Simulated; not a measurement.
# Al_i (6-fold void) in AlN (F-43m), charge +3, part 2 of 2

One charge state (+3) of a self-interstitial in AlN (F-43m), run in a cell of 54 host atoms with 1 Al put in.

Plane-wave PAW DFT, r2SCAN; relaxation and single points of a defect supercell at fixed charge in a uniform background.

So far: Starting point; Geometry, r2SCAN.

### 3. Levels and charges at this geometry

Level of this step: plane-wave PAW DFT, r2SCAN; single point of a charged defect supercell on the structure relaxed with r2SCAN.

The relaxed structure is kept and the sampling changed to a 2×2×2 shifted mesh. This run also reports how far each state near the gap is spread.

The sampling is now a 2×2×2 shifted mesh.

qp3.point/input.yaml reads:

```yaml
crystal:
  checkpoint: "../qp3.relax.run"
  host: checkpoint
total_charge: 3
basis:
  ecutwfc: 500
  xc_grid: 2
hamiltonian:
  xc: r2scan
kpoints:
  mp_grid: { grid: [2, 2, 2], shift: [0.5, 0.5, 0.5] }
scf:
  occupations: { method: fermi_dirac, width: 0.01 }
  max_iter: 60
output:
  forces: true
  eigenvalues: true
  charged_corrections:
    epsilon: 4.64
    static_epsilon: 8.52
    defect_position: [0.875, 0.208333, 0.208333]
  eigenstates: { localisation: true }
  populations: true
  band_densities: [{ bands: [v1, v1] }, { bands: [c1, c1] }]
  write_density: true
  write_potential: true
  volumetric_format: npy
checkpoint:
  read: "../qp3.relax.run"
  write: "../qp3.point.run"
  compress: false
  write_wavefunctions: false
  write_every: 100000
```

Run with:

```bash
> dft run input.yaml --threads 4 --pin off --max-ram 7536MiB --backend cpu --events-out ev --progress --plain --runs-dir out
```

Numbers of over 12 decimals in the logs are rounded to 6 here.

Output:

```text
[...]
Warning: the atoms were moved onto the symmetric positions of the space group found under crystal.symmetry.tolerance 1.0e-5 (fractional; [...]
Warning: checkpoint.read: the run can stay near the saved state's solution: 43 site(s) moved relative to the saved geometry (max |Δs| = 4.513e-6 fractional); [...]
crystal.checkpoint: the structure is that of <dir>, a `relax` run, at its step 12: its result, under r2scan at a charge of 3 e; 55 atoms read, 0 with a starting moment; crystal.structure_sha256 for this input is
[...]
Crystal: 55 atoms, lattice volume = 563.217 Å³
Basis set: ecut = 500 eV, 14331 PW (Γ), exchange–correlation on 144×144×144 points (8 copies of the dense FFT grid, shifted against one another)
Bands: 163, of which v1, the nominal top of the filled ones, is band 108 counted from 1 (107 counted from 0)
Symmetry: 2 space group operations
[...]
k-points: 3 of 8 (time reversal used)
[...]
SCF iter   7: F=-25632.768790 eV  HF=-25632.768790 eV  |F-HF|=3.67e-10  |Δ(HF+E_count)|=   6.04e-8  Δρ=1.00e-6  dr2=4.43e-9  dr2_τ=4.61e-10  ethr=4.63e-11  ⟨swp⟩=14.7  Hψ=3215  notcnv=0
SCF 1 converged in 7 iterations: F = -25632.768790 eV  dr2 = 4.43e-9
[...]
SCF converged after 7 iterations
Free energy (F): -25632.768790 eV
[...]
Internal energy: -25632.768790 eV  (E = F + TS)
E sigma→0 (E₀):  -25632.768790 eV
Fermi energy:    9.035126 eV
[...]
--- Forces (eV/Å), atoms counted from 1 ---
  atom   1  Al     0.01340198     0.03708517     0.03801690
  atom   2  N     -0.10235968     0.08425679     0.08438149
  atom   3  Al     0.03449317     0.03871972     0.03475478
  [... 3 atoms left out ...]
  atom   7  Al     0.03356663     0.03356663     0.03908726
  [... 1 atom left out ...]
  atom   9  Al     0.03204751     0.03204751     0.03184151
  [... 28 atoms left out ...]
  atom  38  N     -0.07336516    -0.07336516    -0.07305737
  [... 1 atom left out ...]
  atom  40  N      0.08323582     0.08323582    -0.10154856
  [... 3 atoms left out ...]
  atom  44  N      0.08425679    -0.10235968     0.08438149
  atom  45  Al     0.03871972     0.03449317     0.03475478
  atom  46  N     -0.05527042    -0.03271746    -0.03198391
  [... 8 atoms left out ...]
  atom  55  Al    -0.04221648    -0.04221648    -0.04269106
  max |Σ_I F_I| component: 8.22e-2 eV/Å
--- Charged-cell corrections in eV (Makov–Payne, q = +3.000 e, ε = 4.640 of the electrons, 8.520 with the ions) ---
[...]
E_corr1          = +4.884205  (monopole, q²α_M/2εL)
  F Makov-Payne    = n/a  (the rows are of the electrons' constant alone; dft place-levels tells what screens the charge)
[...]
--- Band table (eV) ---
[...]
[... further k-points left out ...]
--- Löwdin populations: 55 sites ---
  site symbol       q [e]
     0     Al      1.8140
     1      N      5.9878
     2     Al      1.8148
  [... 3 atoms left out ...]
     6     Al      1.8148
  [... 1 atom left out ...]
     8     Al      1.8086
  [... 28 atoms left out ...]
    37      N      5.9883
  [... 1 atom left out ...]
    39      N      5.9878
  [... 3 atoms left out ...]
    43      N      5.9878
    44     Al      1.8148
    45      N      6.0486
  [... 8 atoms left out ...]
    54     Al      1.9336
  spilling = 0.008589 (of n_electrons = 216.000000)
--- Band densities, each state counted as filled ---
  window                                       electrons  max residual (eV)  cut levels
  bands: [v1, v1]                               2.000000             3.4e-9           1
  bands: [c1, c1]                               2.000000             1.6e-4           1
```

The job ended after 37 s (4 threads of Arm Neoverse V1, shared host; peak memory 2 GiB; 2.4 min of CPU time).

Under r2SCAN at a 2×2×2 shifted mesh the largest force component on this structure is 0.10 eV/Å, so it isn't at rest in these settings.

States next to the filling edge at the first k-point, on the run's own zero (eigenstates.tsv). The participation number counts the atoms that a state is spread over, of 55; bands count from 0.

```tsv
spin	band	energy (eV)	occupation	participation	largest share on	share
both	102	6.601	2.00	12.9	N36	0.21
both	103	6.620	2.00	24.7	N18	0.06
both	104	6.681	2.00	22.9	N36	0.12
both	105	6.681	2.00	22.9	N36	0.12
both	106	6.965	2.00	17.6	N34	0.14
both	107	6.965	2.00	17.6	N18	0.12
both	108	11.784	0.00	45.9	Al55	0.04
both	109	11.784	0.00	45.9	Al55	0.04
both	110	11.915	0.00	41.8	Al55	0.05
both	111	12.031	0.00	50.6	N38	0.04
both	112	12.588	0.00	42.5	Al41	0.05
```

Under r2SCAN at the first k-point of a 2×2×2 shifted mesh, the highest filled state is spread over 18 of 55 atoms, and the lowest empty one, 4.82 eV above it, is spread over 46 of 55 atoms.

Valence electrons by atom (Löwdin), nearest atoms first, with the excess over far atoms of the same element, which can also hold differences between inequivalent host sites (the log counts sites from 0):

```tsv
atom	distance from the centre (Å)	electrons	excess
Al55	0.93	1.934	0.100
N40	1.73	5.988	-0.052
N44	1.74	5.988	-0.052
N2	1.74	5.988	-0.052
Al45	2.02	1.815	-0.019
Al3	2.02	1.815	-0.019
Al7	2.02	1.815	-0.019
N38	2.74	5.988	-0.052
```

Smooth density of the highest filled band in the ac plane at fractional y = 0.208, through the centre, with atoms of Al within 0.45 Å of it.

Ten steps, logarithmic in the rise over the least value, from '_' (0.00 × 1e-2 Å⁻³) to '@' (1.76 × 1e-2 Å⁻³), each cell a mean:
```
..::::..____..::==**%%%%**==::______..::::..________
______________..::--==++==--..______________________
______________....__..::::..__..::::..__________....
--..________..----::..::----..--====--..__..__..::--
++==::______::==++++--::----::==**##**--______..==++
####==..____::++##%%**==::::::==##@@%%**--____..==**
%%%%##==..__::++##@@%%**--....--##@@@@%%**::__..==**
##%%##++::__..==**%%@@##++::..::++%%@@@@##==..__::++
++****==::..__::==**####++--....--++####**==::____::
::----::..______..--====--::..__..--======--..____..
....________________......________..........______..
::..__________..::..____________________________::--
++--..________--====::__________....__________..--++
##**==..____..==**##**--..______..::::..______..==**
%%%%**==..__..==##%%%%**==..____..--==--..____..--**
##%%##++--....--**##%%##++--..__..::==--::______::++
++****++--..__..--++##**++--..____..::--::..____..::
::--==--::..____..::--==--::..______........________
__......______....____....__________________________
____________..::--::______________....______________
..__________::==++++--..________..::....________....
--::________--++##%%##==..______..::--....____..::--
==--::______--++%%@@@@##++::____..::----::..____..--
------..____::==##@@@@@@##==..____..----::....__..::
```
Columns run along a (9.3 Å), rows up along c (9.3 Å). Atoms in or near the plane, at fractional coordinates: Al at (0.83, 0.17).

Smooth density of the lowest empty band in the ac plane at fractional y = 0.208, through the centre, with atoms of Al within 0.45 Å of it.

Values in units of 1e-2 Å⁻³, 13 rows by 16 columns, each cell a mean:
```
0.5 0.2 0.9 1.5 1.4 0.8 0.2 0.3 0.9 1.4 1.3 0.7 0.2 0.7 1.4 1.3
0.5 0.1 0.2 0.8 1.2 0.9 0.3 0.1 0.3 0.9 1.1 0.7 0.2 0.2 0.6 0.8
0.2 0.1 0.0 0.1 0.4 0.4 0.2 0.0 0.1 0.2 0.4 0.4 0.1 0.0 0.1 0.3
0.1 0.1 0.3 0.3 0.3 0.2 0.1 0.2 0.4 0.4 0.2 0.1 0.1 0.2 0.3 0.2
0.3 0.2 0.4 0.7 0.7 0.4 0.2 0.4 0.9 1.2 0.9 0.3 0.2 0.5 0.7 0.6
0.5 0.2 0.2 0.5 0.8 0.6 0.2 0.2 0.7 1.4 1.4 0.7 0.2 0.3 0.6 0.8
0.4 0.1 0.0 0.1 0.4 0.5 0.2 0.0 0.2 0.7 1.1 0.7 0.2 0.0 0.2 0.5
0.2 0.1 0.1 0.2 0.2 0.2 0.1 0.1 0.1 0.2 0.3 0.3 0.1 0.1 0.1 0.2
0.2 0.2 0.4 0.6 0.6 0.4 0.1 0.2 0.5 0.8 0.7 0.3 0.3 0.5 0.6 0.4
0.4 0.1 0.3 0.7 0.8 0.6 0.2 0.2 0.5 1.1 1.6 1.3 0.6 0.9 1.2 0.8
0.4 0.1 0.1 0.2 0.5 0.5 0.2 0.0 0.1 0.5 1.2 1.4 0.5 0.4 1.0 0.9
0.2 0.1 0.2 0.2 0.2 0.2 0.1 0.1 0.2 0.2 0.3 0.4 0.4 0.5 0.6 0.5
0.2 0.3 0.8 0.9 0.7 0.3 0.1 0.4 0.7 0.9 0.7 0.2 0.4 1.2 1.7 1.0
```
Columns run along a (9.3 Å), rows up along c (9.3 Å). Atoms in or near the plane, at fractional coordinates: Al at (0.83, 0.17).

Valence density in the ac plane at fractional y = 0.208, through the centre, with atoms of Al within 0.45 Å of it. It is the smooth field of the valence electrons, not physical close to the nuclei.

Values in e/Å³, 13 rows by 16 columns, each cell a mean:
```
0.17 0.24 0.16 0.08 0.07 0.14 0.25 0.22 0.11 0.07 0.10 0.20 0.23 0.14 0.08 0.09
0.08 0.08 0.08 0.07 0.09 0.09 0.09 0.08 0.08 0.08 0.09 0.08 0.08 0.07 0.07 0.08
0.27 0.14 0.07 0.08 0.18 0.29 0.20 0.09 0.07 0.13 0.27 0.25 0.11 0.07 0.10 0.21
0.58 0.46 0.16 0.08 0.18 0.49 0.55 0.24 0.09 0.12 0.37 0.60 0.34 0.11 0.09 0.25
0.30 0.40 0.22 0.09 0.09 0.22 0.38 0.28 0.12 0.08 0.16 0.35 0.34 0.16 0.07 0.11
0.09 0.11 0.11 0.08 0.07 0.08 0.10 0.11 0.09 0.07 0.07 0.10 0.11 0.09 0.07 0.07
0.19 0.11 0.07 0.08 0.15 0.19 0.12 0.07 0.07 0.11 0.17 0.14 0.08 0.06 0.09 0.17
0.54 0.37 0.12 0.08 0.21 0.49 0.44 0.17 0.07 0.12 0.35 0.49 0.24 0.08 0.09 0.27
0.40 0.48 0.22 0.09 0.11 0.33 0.50 0.29 0.10 0.08 0.24 0.56 0.47 0.17 0.07 0.15
0.11 0.16 0.14 0.08 0.06 0.10 0.15 0.15 0.09 0.06 0.11 0.24 0.31 0.20 0.10 0.07
0.11 0.07 0.07 0.07 0.11 0.12 0.09 0.07 0.07 0.09 0.15 0.19 0.12 0.11 0.16 0.16
0.44 0.22 0.09 0.08 0.20 0.39 0.32 0.12 0.07 0.13 0.33 0.48 0.31 0.13 0.20 0.41
0.57 0.48 0.18 0.08 0.15 0.43 0.58 0.29 0.10 0.10 0.29 0.58 0.47 0.22 0.16 0.31
```
Columns run along a (9.3 Å), rows up along c (9.3 Å). Atoms in or near the plane, at fractional coordinates: Al at (0.83, 0.17).

From the caveats of place-levels on the r2SCAN run of this state at a 2×2×2 shifted mesh, each cut to its opening words:

- charge +3: how wide its charge is, is not read beside other atoms or cores, and a band state would take no correction
- charge +3: its alignment with the host at atomic sites is doubtful: the mean over the far sites moves by -0.0840 eV from their farther parts to their nearer, more than [...]
- charge +3: the far atoms show a dipole or second moment of the defect's charge, for which the correction takes or leaves out 0.428 eV: further moments aren't read, and [...]

### 4. Outcome

| Quantity | Value |
| --- | --- |
| charge | +3 |
| total moment | none, the run has no spin polarisation |
| energy gained in the first finished relaxation of this state as set up | 15.52 eV, from the start as set up |
| largest displacement from the places given at the start | 0.93 Å |
| neighbours of Al55 | N 1.81, N 1.81, N 1.81, N 1.81, Al 2.41, Al 2.41, Al 2.41, Al 2.41, Al 2.41, Al 2.41 Å |
| highest filled state at the first k-point | spread over 18 of 55 atoms |
| lowest empty state at the first k-point | 4.82 eV above it, spread over 46 of 55 atoms |

**Reading.** At charge +3 the cell relaxes by 15.52 eV from its start (a figure that depends in part on that start) in its first finished relaxation; after the last one (r2SCAN) atoms stand up to 0.93 Å from the places given at the start; at the first k-point the highest filled state is spread over 18 of 55 atoms and the lowest empty one lies 4.82 eV above it. place-levels (r2SCAN) holds charge +3 at 0 μB, and puts (+3/+2) at 3.06 eV above the valence top, with a gap of 3.93 eV. The energy fell by 15.518 eV from the randomly displaced start; against the sites as typed, Al55 ends farthest off, by 0.93 Å, once the mean shift is taken out. Al55 ends 0.93 Å from where it was put, so the defect's name tells the start alone. Against a neutral run at the same places, place-levels reads the difference in charge as wide (2.48 Å where it is widest against the cell, wide from 1.31 Å); the carrier so read can be that of either run. Keep in mind: r2SCAN makes the gap too small and tends to spread out bound carriers; force components of up to 0.10 eV/Å remain in a run at the final settings.

[Logs are printed without paths, hosts, clocks, repeated set-up lines and the standing remarks that a program may print on its own settings, such as how far it seeks lower states.]

[Hosts, paths, dates, database ids (printed as entryN), source tags and the programs' standing remarks are cut or masked in the printed files.]

[A defect's name tells the site on which it was built; relaxed atoms can leave that site.]

[For some hosts the program warned that the k-mesh of the response run may be too coarse for force constants and the static dielectric constant; such warnings are not shown here.]
